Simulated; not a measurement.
# Al2O3 (Corundum, R-3c): from the cell to its phonons, part 3 of 3

How does Al2O3 (Corundum, R-3c) vibrate, and is this structure a minimum?

DFT PBE, scalar-relativistic, plane waves, PAW; PAW set soft_1.

So far. Step 3 (Tight relaxation): The largest force component left is 0.39 meV/Å and the pressure is 0.007 GPa, within the tolerances set. The cell now holds 8.76 Å³/atom. Step 4 (Modes at Γ): Before it was imposed, the acoustic sum rule was missed by 3.1e-5 eV/Å² and the charge sum rule by 2.0e-5 e. Small misses are needed for a sound result but don't prove that mesh and cutoff are converged. The lowest optical mode is real, 285 cm⁻¹. The relaxed cell has a = 4.808, c = 13.121 Å (conventional setting).

**5. Phonons on a q mesh**

Stability and thermal properties need the whole zone. Linear response on a 2×2×2 q mesh gives force constants as far as a supercell of that size would, and the tensors from the zone-centre run are typed in so that the long-range dipole term is interpolated apart.

Input file input.yaml:

```yaml
crystal:
  lattice:
    - [2.4039957392, 1.3879475871, 4.3738271545]
    - [-2.4039957392, 1.3879475871, 4.3738271545]
    - [0.0, -2.7758951743, 4.3738271545]
  atoms:
    - { symbol: Al, position: [0.3521250386, 0.3521250386, 0.3521250386] }
    - { symbol: Al, position: [0.1478749614, 0.1478749614, 0.1478749614] }
    - { symbol: Al, position: [0.6478749614, 0.6478749614, 0.6478749614] }
    - { symbol: Al, position: [0.8521250386, 0.8521250386, 0.8521250386] }
    - { symbol: O, position: [0.5561570197, 0.9438429803, 0.25] }
    - { symbol: O, position: [0.25, 0.5561570197, 0.9438429803] }
    - { symbol: O, position: [0.9438429803, 0.25, 0.5561570197] }
    - { symbol: O, position: [0.4438429803, 0.0561570197, 0.75] }
    - { symbol: O, position: [0.75, 0.4438429803, 0.0561570197] }
    - { symbol: O, position: [0.0561570197, 0.75, 0.4438429803] }
kpoints:
  mp_grid: { grid: [6, 6, 6] }
hamiltonian:
  xc: pbe
  pseudopotentials: { kind: paw, paw: { folder: soft_1 } }
scf:
  occupations: { method: fixed }
output:
  eigenvalues: true
phonons:
  method: dfpt
  qmesh: [2, 2, 2]
  temperatures: { t_max: 1000, t_step: 50 }
  qpath:
    path:
      - [[0.0, 0.0, 0.0], [0.5, 0.5, 0.5], [0.76620102, 0.23379898, 0.5]]
      - [[0.5, -0.23379898, 0.23379898], [0.5, 0.0, 0.0], [0.0, 0.0, 0.0], [0.36689949, -0.36689949, 0.0]]
      - [[0.63310051, 0.0, 0.36689949], [0.5, 0.0, 0.5], [0.0, 0.0, 0.0]]
    npoints: 10
  non_analytic_term:
    high_frequency_dielectric_tensor: [[3.2846, 0.0, 0.0], [0.0, 3.2846, 0.0], [0.0, 0.0, 3.2507]]
    born_effective_charges:
      - { species: Al, tensor: [[2.9957, -0.0353, 0.0], [0.0353, 2.9957, 0.0], [0.0, 0.0, 2.9646]] }
      - { species: Al, tensor: [[2.9957, 0.0353, 0.0], [-0.0353, 2.9957, 0.0], [0.0, 0.0, 2.9646]] }
      - { species: Al, tensor: [[2.9957, -0.0353, 0.0], [0.0353, 2.9957, 0.0], [0.0, 0.0, 2.9646]] }
      - { species: Al, tensor: [[2.9957, 0.0353, 0.0], [-0.0353, 2.9957, 0.0], [0.0, 0.0, 2.9646]] }
      - { species: O, tensor: [[-2.0985, 0.0, 0.0], [0.0, -1.8957, 0.2776], [0.0, 0.3741, -1.9764]] }
      - { species: O, tensor: [[-1.9464, 0.0879, -0.2404], [0.0879, -2.0478, -0.1388], [-0.324, -0.187, -1.9764]] }
      - { species: O, tensor: [[-1.9464, -0.0879, 0.2404], [-0.0879, -2.0478, -0.1388], [0.324, -0.187, -1.9764]] }
      - { species: O, tensor: [[-2.0985, 0.0, 0.0], [0.0, -1.8957, 0.2776], [0.0, 0.3741, -1.9764]] }
      - { species: O, tensor: [[-1.9464, 0.0879, -0.2404], [0.0879, -2.0478, -0.1388], [-0.324, -0.187, -1.9764]] }
      - { species: O, tensor: [[-1.9464, -0.0879, 0.2404], [-0.0879, -2.0478, -0.1388], [0.324, -0.187, -1.9764]] }
    source: "zone-centre run at this cell"
```

The run is started by

```bash
$ dft run input.yaml --threads 4 --pin off --max-ram 15360MiB --backend cpu --events-out ev --progress --plain --runs-dir out
```

Numbers of over 12 decimals in the logs are rounded to 6 here.

Log:

```text
Warning: phonons: the dynamical matrix that this run interpolates holds no multipole term above the dipole-dipole one, and a site of this crystal is no centre of inversion, so its interpolated transverse optical and acoustic branches and sound speeds can stay off near Gamma, and the density of states and the thermodynamics with them. What a run solves at a wave vector of phonons.qpoints, Gamma apart, where the deck admits one, is free of this, and under fd what a larger phonons.supercell samples
[...]
Crystal: 10 atoms, lattice volume = 87.563 Å³
Basis set: ecut = 420 eV, 1707 PW (Γ), exchange–correlation on 72×72×72 points (8 copies of the dense FFT grid, shifted against one another)
Bands: 34, of which v1, the nominal top of the filled ones, is band 24 counted from 1 (23 counted from 0)
Symmetry: 12 space group operations
k-points: 32 of 216
[...]
SCF iter   1: F=—  HF=-5573.191699 eV  |F-HF|=—  |Δ(HF+E_count)|=         —  Δρ=1.27e-1  dr2=1.34e1  ethr=3.10e-3  ⟨swp⟩=5.0  Hψ=4069  notcnv=0  defer=225
[...]
SCF iter  10: F=-5569.657133 eV  HF=-5569.657133 eV  |F-HF|=0.00e0  |Δ(HF+E_count)|=  1.46e-11  Δρ=2.77e-8  dr2=4.47e-13  ethr=1.00e-12  ⟨swp⟩=14.8  Hψ=7155  notcnv=0
SCF 1 converged in 10 iterations: F = -5569.657133 eV  dr2 = 4.47e-13
[...]
DFPT response loops at q = (0, 0, 0) (fractional): preconditioner auto → none (the input reference at scf.mixing.eps_inf says where Resta's filter doesn't serve); β = 0.50; Broyden in place of MSR1
[...]
SCF converged after 10 iterations
Free energy (F): -5569.657133 eV
[...]
Internal energy: -5569.657133 eV  (E = F + TS)
E sigma→0 (E₀):  -5569.657133 eV
Fermi energy:    7.326602 eV
[...]
--- Band table (eV; the first three rows and the last of 32) ---
  k-point 0: bands = [... 20 lower, 6.8665, 7.2955, 7.2955, 7.3266, 13.1860, 16.2615, 17.7283, 18.6245, ... 6 higher]
  k-point 1: bands = [... 20 lower, 6.6828, 7.0010, 7.2593, 7.2838, 13.8211, 16.7544, 17.3332, 18.2939, ... 6 higher]
  k-point 2: bands = [... 20 lower, 6.5245, 6.8107, 7.1208, 7.1588, 15.1377, 16.8610, 17.2345, 17.5340, ... 6 higher]
  k-point 31: bands = [... 20 lower, 6.9747, 6.9747, 6.9747, 6.9747, 15.6927, 15.6927, 18.2075, 18.2075, ... 6 higher]
--- Phonons (Γ-DFPT): 5 representative perturbations + reference (Σ response iterations 15) ---
  ASR residual: 1.219e-5 → 0.000e0 eV/Å²; symmetrization residual: 3.448e-5 eV/Å²
[...]
--- Phonons (arbitrary-q DFPT): 4 irreducible q on the 2×2×2 mesh ---
  q = [0.0000, 0.0000, 0.0000] (star 1, of the zone-centre solve; hermiticity 3.80e-6, symmetrization 3.20e-7): -0.00 -0.00 -0.00 285.20 358.54 358.54 363.43 363.43 373.72 394.82 406.14 406.14 414.83 414.83 425.07 425.07 511.09 537.80 537.80 550.42 550.68 550.68 577.57 601.97 601.97 610.25 663.89 713.63 713.63 718.63
  q = [0.0000, 0.0000, -0.5000] (star 3, 9 solved perturbations in 876 linear systems a pass and spin channel, the states on 112 of 216 k-point pairs; hermiticity 6.78e-6, symmetrization 2.28e-6): 218.98 218.98 234.73 234.73 295.82 295.82 355.66 355.66 384.74 384.74 420.67 420.67 438.05 438.05 476.52 476.52 497.20 497.20 513.04 513.04 554.60 554.60 597.15 597.15 627.38 627.38 719.38 719.38 792.31 792.31
[...]
sum rule: each row above includes the acoustic sum rule's correction from the zone centre's row sums; it moved no ω² by more than (0.40 cm⁻¹)²
  mesh force constants: q→R imaginary residual 1.25e-17; ASR residual 1.219e-5 → 0.000e0 eV/Å²; symmetrization residual 2.487e-14 eV/Å²
  interpolated dispersion: 74 rows × 30 modes
  density of states and harmonic sums: on the 16×16×16 q-mesh, interpolated from the force constants of a 2×2×2 supercell (with the dipole–dipole term of supplied tensors)
  largest difference from the sums on the solved wave vectors: F 5.85e-2 eV, S 9.16e-5 and C_V 3.14e-5 eV/K
  zero-point energy: 0.883772 eV/cell   skipped modes (ω ≤ 0): 3   left out of the sums: 2.44e-5 of the cell's modes: C_V's classical limit lies that fraction below 3 k_B per atom; for a crystal, a wire or a layer, F and S can be off by more, and a phonons.interpolated_qmesh denser along its periods is the remedy for the sampling
```

Run time: 3.2 min. Hardware: 4 threads of Arm Neoverse V1, shared host; peak memory 1.1 GiB.

This step gave:

```yaml
sum_rule_residual_before_enforcement: 1.22e-5 eV/Å²
lowest_frequency_on_the_path: 0 cm⁻¹
highest_frequency_on_the_path_or_at_a_solved_wavevector: 862.7 cm⁻¹
mean_frequency: 475.2 cm⁻¹
debye_temperature_second_moment: 933 K
logarithmic_mean_frequency: 444 cm⁻¹
lowest_mode_on_the_q_mesh_acoustic_modes_at_gamma_apart: 208.7 cm⁻¹
zero_point_energy_per_atom: 88.38 meV
heat_capacity_at_300_k: 16.41 J/(mol atoms K)
vibrational_entropy_at_300_k: 11.14 J/(mol atoms K)
```

Frequencies (cm⁻¹) solved at each irreducible wavevector; negative means imaginary. Frequencies by wavevector, by row:

```
q in reciprocal lattice units  star  mode 1  mode 2  mode 3  mode 4  mode 28  mode 29  mode 30
                        0 0 0     1       0       0       0   285.2    713.6    713.6    718.6
                     0 0 -0.5     3     219     219   234.7   234.7    719.4    792.3    792.3
                  0 -0.5 -0.5     3   208.7   249.5   266.5   290.9    729.4      734    776.6
               -0.5 -0.5 -0.5     1   210.9   210.9   210.9   210.9    662.6    799.1    799.1
```

Interpolated from a 2×2×2 q mesh, with the LO-TO term (at Γ the limit along the path; where Γ stands inside the path, tables give the limit on arrival). The phonon branches at the labelled points (cm⁻¹):

```
     point  branch 1  branch 2  branch 3  branch 4  branch 27  branch 28  branch 29  branch 30
         Γ         0         0         0       285        714        714        719        835
   halfway       115       115       203       291        701        701        757        826
         T       211       211       211       211        663        663        799        799
   halfway       220       220       253       253        690        690        785        785
        H2       235       235       274       274        725        725        766        766
jump to H0       235       235       274       274        725        725        766        766
   halfway       221       221       246       246        718        718        785        785
         L       219       219       235       235        719        719        792        792
   halfway       116       126       217       266        716        720        734        842
         Γ         0         0         0       285        714        714        719        860
   halfway       131       157       255       259        713        720        738        837
        S0       221       244       253       274        713        734        769        771
jump to S2       221       244       253       274        713        734        769        771
   halfway       213       246       266       288        714        732        745        775
         F       209       250       266       291        715        729        734        777
   halfway       144       152       225       272        702        719        732        830
         Γ         0         0         0       285        714        714        719        855
```

The phonon density of states has structure finer than the step of the table below, so its rows give means over 25 cm⁻¹, whole bins alone (the curve runs from 5 to 865 cm⁻¹). Peaks (cm⁻¹: height): 265.0: 0.0516, 305.0: 0.0578, 385.0: 0.0847, 465.0: 0.0826, 525.0: 0.0793, 645.0: 0.0752, 715.0: 0.103.

Tetrahedra on a 16×16×16 mesh, mean over bins of 10 cm-1. Interpolated from a 2×2×2 q mesh. Phonon density of states against wavenumber; means over each step:

wavenumber (cm⁻¹), phonon density of states (1/cm⁻¹/cell) and a bar:
```
       25      0.000 
       50      0.001 
       75      0.002 #
      100      0.003 #
      125      0.005 ##
      150      0.008 ###
      175      0.012 #####
      200      0.021 ########
      225      0.030 ###########
      250      0.040 ###############
      275      0.044 #################
      300      0.051 ####################
      325      0.030 ###########
      350      0.059 #######################
      375      0.078 ##############################
      400      0.078 ##############################
      425      0.061 ########################
      450      0.062 ########################
      475      0.067 ##########################
      500      0.070 ###########################
      525      0.069 ##########################
      550      0.052 ####################
      575      0.048 ##################
      600      0.044 #################
      625      0.045 #################
      650      0.053 ####################
      675      0.011 ####
      700      0.032 ############
      725      0.049 ###################
      750      0.019 #######
      775      0.025 ##########
      800      0.016 ######
      825      0.010 ####
      850      0.003 #
```

The partial phonon density of states has structure finer than the step of the table below, so its rows give means over 20 cm⁻¹, whole bins alone (the curve runs from -10 to 895 cm⁻¹). Peaks (cm⁻¹: height): Al 263.2: 0.0376, 297.4: 0.0389, 394.1: 0.0367, 507.9: 0.0277, 775.5: 0.00788; O 388.4: 0.0495, 462.4: 0.0504, 644.5: 0.0571, 718.5: 0.0700.

Phonopy on the run's constants, 15x15x15 mesh, Gaussian sigma 6.5 cm-1. Interpolated from a 2×2×2 q mesh. Partial phonon density of states against wavenumber; means over each step; values in 1/cm⁻¹/cell:

```
wavenumber (cm⁻¹)       Al        O
                0   2.1e-5   1.9e-5
               20   5.5e-5   4.5e-5
               40   2.4e-4   2.1e-4
               60   6.4e-4   5.5e-4
               80   9.7e-4   8.2e-4
              100  0.00173  0.00142
              120  0.00261  0.00207
              140  0.00381  0.00289
              160  0.00548  0.00390
              180  0.00790  0.00519
              200   0.0131  0.00761
              220   0.0196  0.00976
              240   0.0228   0.0101
              260   0.0344   0.0115
              280   0.0334   0.0107
              300   0.0366   0.0141
              320   0.0206   0.0109
              340   0.0206   0.0220
              360   0.0287   0.0428
              380   0.0330   0.0465
              400   0.0350   0.0436
              420   0.0280   0.0351
              440   0.0227   0.0350
              460   0.0229   0.0458
              480   0.0233   0.0409
              500   0.0269   0.0439
              520   0.0272   0.0439
              540   0.0220   0.0353
              560   0.0181   0.0312
              580   0.0147   0.0329
              600  0.00993   0.0337
              620  0.00750   0.0359
              640  0.00851   0.0497
              660  0.00611   0.0276
              680  0.00150  0.00789
              700  0.00244   0.0276
              720  0.00587   0.0550
              740  0.00397   0.0163
              760  0.00598   0.0171
              780  0.00742   0.0168
              800  0.00591   0.0105
              820  0.00449  0.00673
              840  0.00262  0.00353
              860   6.0e-4   7.6e-4
              880   1.1e-5   1.5e-5
```

Harmonic thermodynamic functions per atom, from the density of states. Interpolated from a 2×2×2 q mesh. Thermodynamic functions, by row:

```
T (K)  F_vib (meV/atom)  S (J/mol-atom/K)  C_V (J/mol-atom/K)
    0             88.38                 0                   0
   50             88.36             0.106               0.366
  100             88.12             1.017               2.976
  200             84.93             5.566               10.96
  300             76.26             11.14               16.41
  400             61.98             16.32               19.43
  500             42.66             20.86               21.16
  600             18.94             24.82               22.21
  700             -8.62             28.29               22.88
  800            -39.57             31.38               23.34
  900            -73.55             34.15               23.66
 1000            -110.3             36.65                23.9
```

Harmonic mean-square displacement, third of the trace. Interpolated from a 2×2×2 q mesh. Mean square displacements, by row:

```
T (K)  Al1 U_eq (Å²)  Al2 U_eq (Å²)  Al3 U_eq (Å²)  Al4 U_eq (Å²)  O5 U_eq (Å²)  O6 U_eq (Å²)  O7 U_eq (Å²)  O8 U_eq (Å²)  O9 U_eq (Å²)  O10 U_eq (Å²)
    0        0.00177        0.00177        0.00177        0.00177       0.00232       0.00232       0.00232       0.00232       0.00232        0.00232
  100        0.00191        0.00191        0.00191        0.00191       0.00243       0.00243       0.00243       0.00243       0.00243        0.00243
  300        0.00309        0.00309        0.00309        0.00309       0.00347       0.00347       0.00347       0.00347       0.00347        0.00347
  600         0.0055         0.0055         0.0055         0.0055       0.00582       0.00582       0.00582       0.00582       0.00582        0.00582
```

Symmetry leaves 4 wavevectors to solve. The lowest mode among them, the acoustic zeros apart, lies at q = (0, -0.5, -0.5) and is real, 209 cm⁻¹.

**6. What came out**

| Quantity | Value |
| --- | --- |
| space group after relaxation (within 0.01 Å) | R-3c |
| volume per atom | 8.76 Å³ |
| gap on the k-mesh | 5.86 eV |
| highest optical mode at the zone centre (no LO-TO term) | 719 cm⁻¹ |
| top of the zone-centre spectrum with the field | 863 cm⁻¹ |
| lowest optical zone-centre mode | 285 cm⁻¹ |
| mean high-frequency dielectric constant | 3.27 |
| mean static dielectric constant | 10.9 |
| largest Born charge (third of the trace) | 2.99 e |
| lowest mode on the q mesh (acoustic modes at Γ apart) | 209 cm⁻¹ |
| highest frequency on the path or at a solved wavevector | 863 cm⁻¹ |
| zero-point energy per atom | 88.4 meV |
| heat capacity at 300 K | 16.4 J/(mol atoms K) |
| vibrational entropy at 300 K | 11.1 J/(mol atoms K) |
| Debye temperature (second moment) | 933 K |
| imaginary modes on the 2×2×2 q mesh | none |

What this shows: The structure is a minimum as far as tested: no mode is imaginary at the 4 irreducible wavevectors of the 2×2×2 mesh, and the softest away from the acoustic zeros lies at 209 cm⁻¹. Without the field, the optical modes at Γ span 285 to 719 cm⁻¹. The highest mode in this list at Γ, 718.6 cm⁻¹, is mostly motion of O (98 % of the kinetic energy). With the macroscopic field of the longitudinal modes the top of the zone-centre spectrum lies at 863 cm⁻¹, against 719 cm⁻¹ without it. Lattice motion raises the mean dielectric constant from 3.273 to 10.92. The strongest infrared line is at 538 cm⁻¹. The program warns that the interpolation holds no quadrupole term, so branches close to Γ can be off in this crystal. These are harmonic frequencies at zero temperature: anharmonic shifts, linewidths and thermal expansion are left out.

Computed beside measured:

```
                                   quantity  measured  PBE, PAW; PAW set soft_1
                     lattice constant a (Å)    4.7586            4.808 (+1.0 %)
                     lattice constant c (Å)   12.9903           13.121 (+1.0 %)
                  band gap (least gap) (eV)       8.7           5.86 (-2.84 eV)
infrared mode, Eu(1) TO, planar mode (cm⁻¹)       385              363 (-5.6 %)
infrared mode, Eu(2) TO, planar mode (cm⁻¹)       440              415 (-5.7 %)
infrared mode, Eu(3) TO, planar mode (cm⁻¹)       570              538 (-5.6 %)
infrared mode, Eu(4) TO, planar mode (cm⁻¹)       633              602 (-4.9 %)
```

Measured values from arxiv:2211.11873 (2022), pmc:5906618 (2018) and arxiv:1905.08660 (2019).

Verdict: Measured modes were matched to the nearest mode of that symmetry; at PBE, PAW; PAW set soft_1, 4 of them have a partner, and the computed frequencies miss them by 5.5 % on average (mean signed -5.5 %), which is fair agreement. The lattice constant a is off by +1.0 %: fair agreement. The lattice constant c is off by +1.0 %: fair agreement. The band gap is off by -2.84 eV: a clear miss. Local and semilocal functionals usually give gaps below the measured ones. An optical gap can lie under the band gap by the exciton's binding. Zero-point and thermal motion shift the measured gap. The grades are ours: good and fair within 0.7 and 1.5 % for the lattice constant a, 0.8 and 2 % for the lattice constant c and 3 and 7 % for the infrared mode. For lattice constants and infrared mode the calculation has a static lattice, without zero-point motion or thermal expansion. As a rule both would widen the computed cell, so the excess over experiment is if anything larger than shown.

[Logs are printed without paths, hosts, clocks, repeated set-up lines and the standing remarks that a program may print on its own settings, such as how far it seeks lower states.]

[Hosts, paths, dates, database ids (printed as entryN), source tags and the programs' standing remarks are cut or masked in the printed files.]
